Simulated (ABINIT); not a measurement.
# CuI (Marshite): a self-consistent loop beyond G0W0, cycle by cycle, part 2 of 4

How far does self-consistency move the gap of CuI (Marshite)?

ABINIT 10.8.3; PBE and many-body steps on it, plane waves. Known limits of the many-body steps: not at the basis limit; d shell near the gap, gap tends to lie low; no spin-orbit coupling.

So far. Step 4 (G0W0): The gap on the mesh goes from 1.09 eV to 1.60 eV, a correction of +0.51 eV. Step 5 (QSGW, cycle 1): Against G0W0 in ABINIT (4×4×4 mesh, 139 bands, screening to 163.3 eV, Godby-Needs plasmon pole), the gap moves by +0.121 eV.

The database entry behind the starting cell differs from later determinations by our own check (about 0.15 % long (mineral sample)), so it need not match the best structure at ambient conditions.

In doubt: a PseudoDojo file used here is known to give poor structures and forces, which bears on pressures, cells, forces and phonons.

## Step 6: Screening, 4×4×4 mesh, 139 bands, screening to 163.3 eV

This step: RPA screening on PBE, plane waves, norm-conserving pseudopotentials.

Contents of run.abi:

```
acell 3*1.0 Angstrom
rprim 
  0.000000000000 3.031500000000 3.031500000000
  3.031500000000 -0.000000000000 3.031500000000
  3.031500000000 3.031500000000 0.000000000000
ntypat 2
znucl 29 53
natom 2
typat 1 2
xred 
  0.250000000000 0.250000000000 0.250000000000
  0.000000000000 0.000000000000 0.000000000000
pp_dirpath "pseudos"
pseudos "Cu.upf, I.upf"
ecut 42
ngkpt 4 4 4
nshiftk 1
shiftk 0 0 0
kptopt 1
chksymbreak 0
istwfk *1
occopt 1
irdwfk 1
optdriver 3
nband 139
ecuteps 6
inclvkb 2
awtr 1
symchi 1
gwcalctyp 28
mbpt_sciss 0.750 eV
nqptdm 1
qptdm 
  0 0 0
indata_prefix "in"
outdata_prefix "out"
tmpdata_prefix "tmp"
```

Launch:

```bash
OMP_NUM_THREADS=1 mpirun -n 4 abinit run.abi > log
```

Output:

```text
.Version 10.8.3 of ABINIT. v10.8.2 released Aug 2026.

 Symmetries : space group F-4 3 m (#216); Bravais cF (face-center cubic)
[... echo of the input left out ...]
== DATASET  1 ==================================================================
-   mpi_nproc: 4, omp_nthreads: 1 (-1 if OMP is not activated)

--- !DatasetInfo
iteration_state: {dtset: 1, }
dimensions: {natom: 2, nkpt: 8, mband: 139, nsppol: 1, nspinor: 1, nspden: 1, mpw: 4916, }
cutoff_energies: {ecut:  42.0, pawecutdg:  -1.0, }
electrons: {nelect:   2.60000000E+01, charge:   0.00000000E+00, occopt:   1.00000000E+00, tsmear:   1.00000000E-02, }

 SCREENING: Calculation of the susceptibility and dielectric matrices

 Based on a program developped by R.W. Godby, V. Olevano, G. Onida, and L. Reining.
 Incorporated in ABINIT by V. Olevano, G.-M. Rignanese, and M. Torrent.
.Using double precision arithmetic ; gwpc =  8

[... cell and pseudopotentials left out ...]
--------------------------------------------------------------------------------

 ==== K-mesh for the wavefunctions ====
 Number of points in the irreducible wedge :     8
[... list of points left out ...]
 Together with 24 symmetry operations and time-reversal symmetry
 yields    64 points in the full Brillouin Zone.

 ==== Q-mesh for the screening function ====
 Number of points in the irreducible wedge :     8
[... list of points left out ...]
 Together with 24 symmetry operations and time-reversal symmetry
 yields    64 points in the full Brillouin Zone.

 setmesh: FFT mesh size selected  =    32x   32x   32
          total number of points  =        32768

 vcoul_init : cutoff-mode = AUXILIARY_FUNCTION
 q-points for optical limit:   1
     1)      0.000010    0.000020    0.000030

 Dielectric matrix will be calculated only for some
 selected q points provided by the user through the input variables
 nqptdm and qptdm

- screening: taking advantage of time-reversal symmetry
- Maximum band index for partially occupied states nbvw = 13
- Remaining bands to be divided among processors   nbcw = 126
- Number of bands treated by each node ~31

 rdqps: reading QP wavefunctions of the previous step
        looking for file in_QPS
 file not found, 1st iteration initialized with KS eigenelements

 screening : performing a first self-consistency
 update of the energies in W by a scissor operator
 applying a scissor operator of [eV] :   0.750

 Number of electrons calculated from density =   26.0000; Expected =   26.0000
 average of density, n =  0.069147
 r_s =    1.5114
 omega_plasma =   25.3655 [eV]

 calculating chi0 at frequencies [eV] :
  1    0.000000E+00    0.000000E+00
  2    0.000000E+00    2.536545E+01

--------------------------------------------------------------------------------
  q-point number  1        q = ( 0.000000, 0.000000, 0.000000) [r.l.u.]
--------------------------------------------------------------------------------
[... chi0 elements left out ...]
 For q-point:  0.000010 0.000020 0.000030
  dielectric constant =   8.0503
  dielectric constant without local fields =   8.6303

  Average fulfillment of the sum rule on Im[epsilon] for q-point    1 :     57.11  [%]
[... wings left out ...]
== END DATASET(S) ==============================================================
================================================================================

 -outvars: echo values of variables after computation  --------
           etotal      0.0000000000E+00
            nband         139
             nkpt           8
          spgroup         216
 [... the other variables as echoed above ...]

 Calculation completed.
```

Wall time 9.8 s (4 MPI ranks of Arm Neoverse V1, shared host); peak memory 1.2 GiB.

This step gave:

| Quantity | Value |
| --- | --- |
| ε∞ with local fields, on this mesh, along the program's q direction | 8.050 |
| the same without local fields | 8.630 |
| plasma frequency | 25.37 eV |
| plane waves in the screening matrix | 259 |

This screening uses the functional's bands under a rigid shift, the mean opening of the cycle before.

## Step 7: Screening, 4×4×4 mesh, 139 bands, screening to 163.3 eV

This step: RPA screening on PBE from quasiparticle energies and orbitals, plane waves, norm-conserving pseudopotentials.

Changes to run.abi since step 6:

```diff
@@ -29,7 +29,13 @@
 symchi 1
+irdqps 1
 gwcalctyp 28
-mbpt_sciss 0.750 eV
-nqptdm 1
+nqptdm 7
 qptdm 
-  0 0 0
+  0.2500000000 0.0000000000 0.0000000000
+  0.5000000000 0.0000000000 0.0000000000
+  0.2500000000 0.2500000000 0.0000000000
+  0.5000000000 0.2500000000 0.0000000000
+  -0.2500000000 0.2500000000 0.0000000000
+  0.5000000000 0.5000000000 0.0000000000
+  -0.2500000000 0.5000000000 0.2500000000
 indata_prefix "in"
```

Contents of mrgscr.stdin:

```
2
merged
q0_SCR
out_SCR
1
```

Launch:

```bash
OMP_NUM_THREADS=1 mpirun -n 4 abinit run.abi > log; mrgscr < mrgscr.stdin
```

Output:

```text
.Version 10.8.3 of ABINIT. v10.8.2 released Aug 2026.

 Symmetries : space group F-4 3 m (#216); Bravais cF (face-center cubic)
[... echo of the input left out ...]
== DATASET  1 ==================================================================
-   mpi_nproc: 4, omp_nthreads: 1 (-1 if OMP is not activated)

--- !DatasetInfo
iteration_state: {dtset: 1, }
dimensions: {natom: 2, nkpt: 8, mband: 139, nsppol: 1, nspinor: 1, nspden: 1, mpw: 4916, }
cutoff_energies: {ecut:  42.0, pawecutdg:  -1.0, }
[...]
q-point number  1        q = ( 0.250000, 0.000000, 0.000000) [r.l.u.]
--------------------------------------------------------------------------------
[... chi0 elements left out ...]
  Average fulfillment of the sum rule on Im[epsilon] for q-point    2 :     69.28  [%]

--------------------------------------------------------------------------------
  q-point number  2        q = ( 0.500000, 0.000000, 0.000000) [r.l.u.]
--------------------------------------------------------------------------------
[... chi0 elements left out ...]
  Average fulfillment of the sum rule on Im[epsilon] for q-point    3 :     64.18  [%]

 [... 5 further q-points ...]
```

The job ended after 39 s (4 MPI ranks; peak memory 1.1 GiB; 2.6 min of CPU time).

Numbers from this step:

| Item | Value |
| --- | --- |
| plasma frequency | 25.37 eV |
| plane waves in the screening matrix | 259 |

This screening reads the quasiparticle levels of the cycle before.

## Step 8: QSGW, cycle 2

The corrected levels of the last cycle go back in.

This step: QSGW on PBE, plane waves, norm-conserving pseudopotentials.

Changes to run.abi since step 7:

```diff
@@ -23,12 +23,10 @@
 irdwfk 1
-optdriver 3
+optdriver 4
 nband 139
-ecuteps 6
-inclvkb 2
-awtr 1
-symchi 1
-irdqps 1
 gwcalctyp 28
-nqptdm 7
-qptdm 
+ecutsigx 42
+symsigma 0
+nkptgw 8
+kptgw 
+  0.0000000000 0.0000000000 0.0000000000
   0.2500000000 0.0000000000 0.0000000000
@@ -40,2 +38,16 @@
   -0.2500000000 0.5000000000 0.2500000000
+bdgw 
+  6 23
+  6 23
+  6 23
+  6 23
+  6 23
+  6 23
+  6 23
+  6 23
+ecuteps 6
+irdscr 1
+ppmodel 1
+irdqps 1
+rhoqpmix 0.3
 indata_prefix "in"
```

Launch:

```bash
OMP_NUM_THREADS=1 mpirun -n 4 abinit run.abi > log
```

Output:

```text
.Version 10.8.3 of ABINIT. v10.8.2 released Aug 2026.

 Symmetries : space group F-4 3 m (#216); Bravais cF (face-center cubic)
[... echo of the input left out ...]
== DATASET  1 ==================================================================
-   mpi_nproc: 4, omp_nthreads: 1 (-1 if OMP is not activated)

--- !DatasetInfo
iteration_state: {dtset: 1, }
dimensions: {natom: 2, nkpt: 8, mband: 139, nsppol: 1, nspinor: 1, nspden: 1, mpw: 4916, }
cutoff_energies: {ecut:  42.0, pawecutdg:  -1.0, }
[...]
.  kptgw no:  3; Maximum DeltaE = (   0.111   0.000) for band index:  5
[...]
.  kptgw no:  7; Maximum DeltaE = (  -0.143   0.001) for band index:  6
.  kptgw no:  8; Maximum DeltaE = (  -0.096  -0.000) for band index:  7

== END DATASET(S) ==============================================================
================================================================================

 -outvars: echo values of variables after computation  --------
           etotal      0.0000000000E+00
            nband         139
             nkpt           8
          spgroup         216
 [... the other variables as echoed above ...]

 Calculation completed.
```

It took 7.4 min on 4 MPI ranks; peak memory 1.9 GiB.

This step gave:

```
quasiparticle gap on the mesh                         : 1.992 eV
gap of the density functional on the mesh             : 1.093 eV
k of the valence top                                  : 0, 0, 0
k of the conduction bottom                            : 0, 0, 0
least direct quasiparticle gap on the computed points : 1.992 eV
```

Against the cycle before, the gap moves by +0.273 eV.

## Step 9: Screening, 4×4×4 mesh, 139 bands, screening to 163.3 eV

This step: RPA screening on PBE, plane waves, norm-conserving pseudopotentials.

Contents of run.abi:

```
acell 3*1.0 Angstrom
rprim 
  0.000000000000 3.031500000000 3.031500000000
  3.031500000000 -0.000000000000 3.031500000000
  3.031500000000 3.031500000000 0.000000000000
ntypat 2
znucl 29 53
natom 2
typat 1 2
xred 
  0.250000000000 0.250000000000 0.250000000000
  0.000000000000 0.000000000000 0.000000000000
pp_dirpath "pseudos"
pseudos "Cu.upf, I.upf"
ecut 42
ngkpt 4 4 4
nshiftk 1
shiftk 0 0 0
kptopt 1
chksymbreak 0
istwfk *1
occopt 1
irdwfk 1
optdriver 3
nband 139
ecuteps 6
inclvkb 2
awtr 1
symchi 1
gwcalctyp 28
mbpt_sciss 1.077 eV
nqptdm 1
qptdm 
  0 0 0
indata_prefix "in"
outdata_prefix "out"
tmpdata_prefix "tmp"
```

Output:

```text
.Version 10.8.3 of ABINIT. v10.8.2 released Aug 2026.

 Symmetries : space group F-4 3 m (#216); Bravais cF (face-center cubic)
[... echo of the input left out ...]
== DATASET  1 ==================================================================
-   mpi_nproc: 4, omp_nthreads: 1 (-1 if OMP is not activated)

--- !DatasetInfo
iteration_state: {dtset: 1, }
dimensions: {natom: 2, nkpt: 8, mband: 139, nsppol: 1, nspinor: 1, nspden: 1, mpw: 4916, }
cutoff_energies: {ecut:  42.0, pawecutdg:  -1.0, }
[...]
[... chi0 elements left out ...]
 For q-point:  0.000010 0.000020 0.000030
  dielectric constant =   7.4724
  dielectric constant without local fields =   8.0201

  Average fulfillment of the sum rule on Im[epsilon] for q-point    1 :     57.65  [%]
[... wings left out ...]
== END DATASET(S) ==============================================================
================================================================================

 -outvars: echo values of variables after computation  --------
           etotal      0.0000000000E+00
            nband         139
             nkpt           8
          spgroup         216
 [... the other variables as echoed above ...]

 Calculation completed.
```

It took 9.7 s on 4 MPI ranks; peak memory 1.2 GiB; 39 s of CPU time.

Numbers from this step:

```yaml
eps_infinity_with_local_fields_on_this_mesh_along_the_program_s_q_direction: 7.472
the_same_without_local_fields: 8.020
plasma_frequency: 25.37 eV
plane_waves_in_the_screening_matrix: 259
```

This screening uses the functional's bands under a rigid shift, the mean opening of the cycle before.

## Step 10: Screening, 4×4×4 mesh, 139 bands, screening to 163.3 eV

This step: RPA screening on PBE from quasiparticle energies and orbitals, plane waves, norm-conserving pseudopotentials.

Changes to run.abi since step 9:

```diff
@@ -29,7 +29,13 @@
 symchi 1
+irdqps 1
 gwcalctyp 28
-mbpt_sciss 1.077 eV
-nqptdm 1
+nqptdm 7
 qptdm 
-  0 0 0
+  0.2500000000 0.0000000000 0.0000000000
+  0.5000000000 0.0000000000 0.0000000000
+  0.2500000000 0.2500000000 0.0000000000
+  0.5000000000 0.2500000000 0.0000000000
+  -0.2500000000 0.2500000000 0.0000000000
+  0.5000000000 0.5000000000 0.0000000000
+  -0.2500000000 0.5000000000 0.2500000000
 indata_prefix "in"
```

mrgscr.stdin is that of step 7.

Launch:

```bash
OMP_NUM_THREADS=1 mpirun -n 4 abinit run.abi > log; mrgscr < mrgscr.stdin
```

Output:

```text
.Version 10.8.3 of ABINIT. v10.8.2 released Aug 2026.

 Symmetries : space group F-4 3 m (#216); Bravais cF (face-center cubic)
[... echo of the input left out ...]
== DATASET  1 ==================================================================
-   mpi_nproc: 4, omp_nthreads: 1 (-1 if OMP is not activated)

--- !DatasetInfo
iteration_state: {dtset: 1, }
dimensions: {natom: 2, nkpt: 8, mband: 139, nsppol: 1, nspinor: 1, nspden: 1, mpw: 4916, }
cutoff_energies: {ecut:  42.0, pawecutdg:  -1.0, }
[...]
q-point number  1        q = ( 0.250000, 0.000000, 0.000000) [r.l.u.]
--------------------------------------------------------------------------------
[... chi0 elements left out ...]
  Average fulfillment of the sum rule on Im[epsilon] for q-point    2 :     69.46  [%]

--------------------------------------------------------------------------------
  q-point number  2        q = ( 0.500000, 0.000000, 0.000000) [r.l.u.]
--------------------------------------------------------------------------------
[... chi0 elements left out ...]
  Average fulfillment of the sum rule on Im[epsilon] for q-point    3 :     64.32  [%]

 [... 5 further q-points ...]
```

Elapsed: 40 s, on 4 MPI ranks; peak memory 1.1 GiB.

Numbers from this step:

```yaml
plasma_frequency: 25.37 eV
plane_waves_in_the_screening_matrix: 259
```

This screening reads the quasiparticle levels of the cycle before.

## Step 11: QSGW, cycle 3

This step: QSGW on PBE, plane waves, norm-conserving pseudopotentials.

Changes to run.abi since step 10:

```diff
@@ -23,12 +23,10 @@
 irdwfk 1
-optdriver 3
+optdriver 4
 nband 139
-ecuteps 6
-inclvkb 2
-awtr 1
-symchi 1
-irdqps 1
 gwcalctyp 28
-nqptdm 7
-qptdm 
+ecutsigx 42
+symsigma 0
+nkptgw 8
+kptgw 
+  0.0000000000 0.0000000000 0.0000000000
   0.2500000000 0.0000000000 0.0000000000
@@ -40,2 +38,16 @@
   -0.2500000000 0.5000000000 0.2500000000
+bdgw 
+  6 23
+  6 23
+  6 23
+  6 23
+  6 23
+  6 23
+  6 23
+  6 23
+ecuteps 6
+irdscr 1
+ppmodel 1
+irdqps 1
+rhoqpmix 0.3
 indata_prefix "in"
```

Launch:

```bash
OMP_NUM_THREADS=1 mpirun -n 4 abinit run.abi > log
```

Output:

```text
.Version 10.8.3 of ABINIT. v10.8.2 released Aug 2026.

 Symmetries : space group F-4 3 m (#216); Bravais cF (face-center cubic)
[... echo of the input left out ...]
== DATASET  1 ==================================================================
-   mpi_nproc: 4, omp_nthreads: 1 (-1 if OMP is not activated)

--- !DatasetInfo
iteration_state: {dtset: 1, }
dimensions: {natom: 2, nkpt: 8, mband: 139, nsppol: 1, nspinor: 1, nspden: 1, mpw: 4916, }
cutoff_energies: {ecut:  42.0, pawecutdg:  -1.0, }
[...]
.  kptgw no:  3; Maximum DeltaE = (   0.057   0.011) for band index:  5
[...]
.  kptgw no:  7; Maximum DeltaE = (  -0.036   0.001) for band index:  6
.  kptgw no:  8; Maximum DeltaE = (  -0.064   0.001) for band index:  7

== END DATASET(S) ==============================================================
================================================================================

 -outvars: echo values of variables after computation  --------
           etotal      0.0000000000E+00
            nband         139
             nkpt           8
          spgroup         216
 [... the other variables as echoed above ...]

 Calculation completed.
```

Wall time 7.4 min (4 MPI ranks); peak memory 1.9 GiB.

Numbers from this step:

```yaml
quasiparticle_gap_on_the_mesh: 2.280 eV
gap_of_the_density_functional_on_the_mesh: 1.093 eV
k_of_the_valence_top: 0, 0, 0
k_of_the_conduction_bottom: 0, 0, 0
least_direct_quasiparticle_gap_on_the_computed_points: 2.280 eV
```

Against the cycle before, the gap moves by +0.288 eV.

## Step 12: Screening, 4×4×4 mesh, 139 bands, screening to 163.3 eV

This step: RPA screening on PBE, plane waves, norm-conserving pseudopotentials.

Contents of run.abi:

```
acell 3*1.0 Angstrom
rprim 
  0.000000000000 3.031500000000 3.031500000000
  3.031500000000 -0.000000000000 3.031500000000
  3.031500000000 3.031500000000 0.000000000000
ntypat 2
znucl 29 53
natom 2
typat 1 2
xred 
  0.250000000000 0.250000000000 0.250000000000
  0.000000000000 0.000000000000 0.000000000000
pp_dirpath "pseudos"
pseudos "Cu.upf, I.upf"
ecut 42
ngkpt 4 4 4
nshiftk 1
shiftk 0 0 0
kptopt 1
chksymbreak 0
istwfk *1
occopt 1
irdwfk 1
optdriver 3
nband 139
ecuteps 6
inclvkb 2
awtr 1
symchi 1
gwcalctyp 28
mbpt_sciss 1.396 eV
nqptdm 1
qptdm 
  0 0 0
indata_prefix "in"
outdata_prefix "out"
tmpdata_prefix "tmp"
```

Output:

```text
.Version 10.8.3 of ABINIT. v10.8.2 released Aug 2026.

 Symmetries : space group F-4 3 m (#216); Bravais cF (face-center cubic)
[... echo of the input left out ...]
== DATASET  1 ==================================================================
-   mpi_nproc: 4, omp_nthreads: 1 (-1 if OMP is not activated)

--- !DatasetInfo
iteration_state: {dtset: 1, }
dimensions: {natom: 2, nkpt: 8, mband: 139, nsppol: 1, nspinor: 1, nspden: 1, mpw: 4916, }
cutoff_energies: {ecut:  42.0, pawecutdg:  -1.0, }
[...]
[... chi0 elements left out ...]
 For q-point:  0.000010 0.000020 0.000030
  dielectric constant =   7.0167
  dielectric constant without local fields =   7.5358

  Average fulfillment of the sum rule on Im[epsilon] for q-point    1 :     58.18  [%]
[... wings left out ...]
== END DATASET(S) ==============================================================
================================================================================

 -outvars: echo values of variables after computation  --------
           etotal      0.0000000000E+00
            nband         139
             nkpt           8
          spgroup         216
 [... the other variables as echoed above ...]

 Calculation completed.
```

Elapsed: 9.9 s, on 4 MPI ranks; peak memory 1.1 GiB; 39 s of CPU time.

This step gave:

| Property | Result |
| --- | --- |
| ε∞ with local fields, on this mesh, along the program's q direction | 7.017 |
| the same without local fields | 7.536 |
| plasma frequency | 25.37 eV |
| plane waves in the screening matrix | 259 |

This screening uses the functional's bands under a rigid shift, the mean opening of the cycle before.

## Step 13: Screening, 4×4×4 mesh, 139 bands, screening to 163.3 eV

This step: RPA screening on PBE from quasiparticle energies and orbitals, plane waves, norm-conserving pseudopotentials.

Changes to run.abi since step 12:

```diff
@@ -29,7 +29,13 @@
 symchi 1
+irdqps 1
 gwcalctyp 28
-mbpt_sciss 1.396 eV
-nqptdm 1
+nqptdm 7
 qptdm 
-  0 0 0
+  0.2500000000 0.0000000000 0.0000000000
+  0.5000000000 0.0000000000 0.0000000000
+  0.2500000000 0.2500000000 0.0000000000
+  0.5000000000 0.2500000000 0.0000000000
+  -0.2500000000 0.2500000000 0.0000000000
+  0.5000000000 0.5000000000 0.0000000000
+  -0.2500000000 0.5000000000 0.2500000000
 indata_prefix "in"
```

mrgscr.stdin is that of step 10.

Launch:

```bash
OMP_NUM_THREADS=1 mpirun -n 4 abinit run.abi > log; mrgscr < mrgscr.stdin
```

Output:

```text
.Version 10.8.3 of ABINIT. v10.8.2 released Aug 2026.

 Symmetries : space group F-4 3 m (#216); Bravais cF (face-center cubic)
[... echo of the input left out ...]
== DATASET  1 ==================================================================
-   mpi_nproc: 4, omp_nthreads: 1 (-1 if OMP is not activated)

--- !DatasetInfo
iteration_state: {dtset: 1, }
dimensions: {natom: 2, nkpt: 8, mband: 139, nsppol: 1, nspinor: 1, nspden: 1, mpw: 4916, }
cutoff_energies: {ecut:  42.0, pawecutdg:  -1.0, }
[...]
q-point number  1        q = ( 0.250000, 0.000000, 0.000000) [r.l.u.]
--------------------------------------------------------------------------------
[... chi0 elements left out ...]
  Average fulfillment of the sum rule on Im[epsilon] for q-point    2 :     69.61  [%]

--------------------------------------------------------------------------------
  q-point number  2        q = ( 0.500000, 0.000000, 0.000000) [r.l.u.]
--------------------------------------------------------------------------------
[... chi0 elements left out ...]
  Average fulfillment of the sum rule on Im[epsilon] for q-point    3 :     64.39  [%]

 [... 5 further q-points ...]
```

It took 40 s on 4 MPI ranks; peak memory 1.1 GiB.

Numbers from this step:

```yaml
plasma_frequency: 25.37 eV
plane_waves_in_the_screening_matrix: 259
```

This screening reads the quasiparticle levels of the cycle before.

(Part 2 of 4 ends here.)

[Paths, hosts, dates, memory and timing lines, banners, echoed tables and standing remarks are left out of the program output.]

[Logs are printed without paths, hosts, clocks, repeated set-up lines and the standing remarks that a program may print on its own settings, such as how far it seeks lower states.]

[Runs of the session that timed out or met a known fault of the program may be left out.]

[Hosts, paths, dates, database ids (printed as entryN), source tags and the programs' standing remarks are cut or masked in the printed files.]

[G0W0 gaps are taken among the corrected bands and points alone; a level outside them can change the order at an edge.]

[Where the unnamed code stands beside ABINIT at settings called matched, ABINIT's density can come from a denser mesh and the files from another edition; pairs whose starting gaps differed by over 0.03 eV were left out, so agreement reads better than it is.]
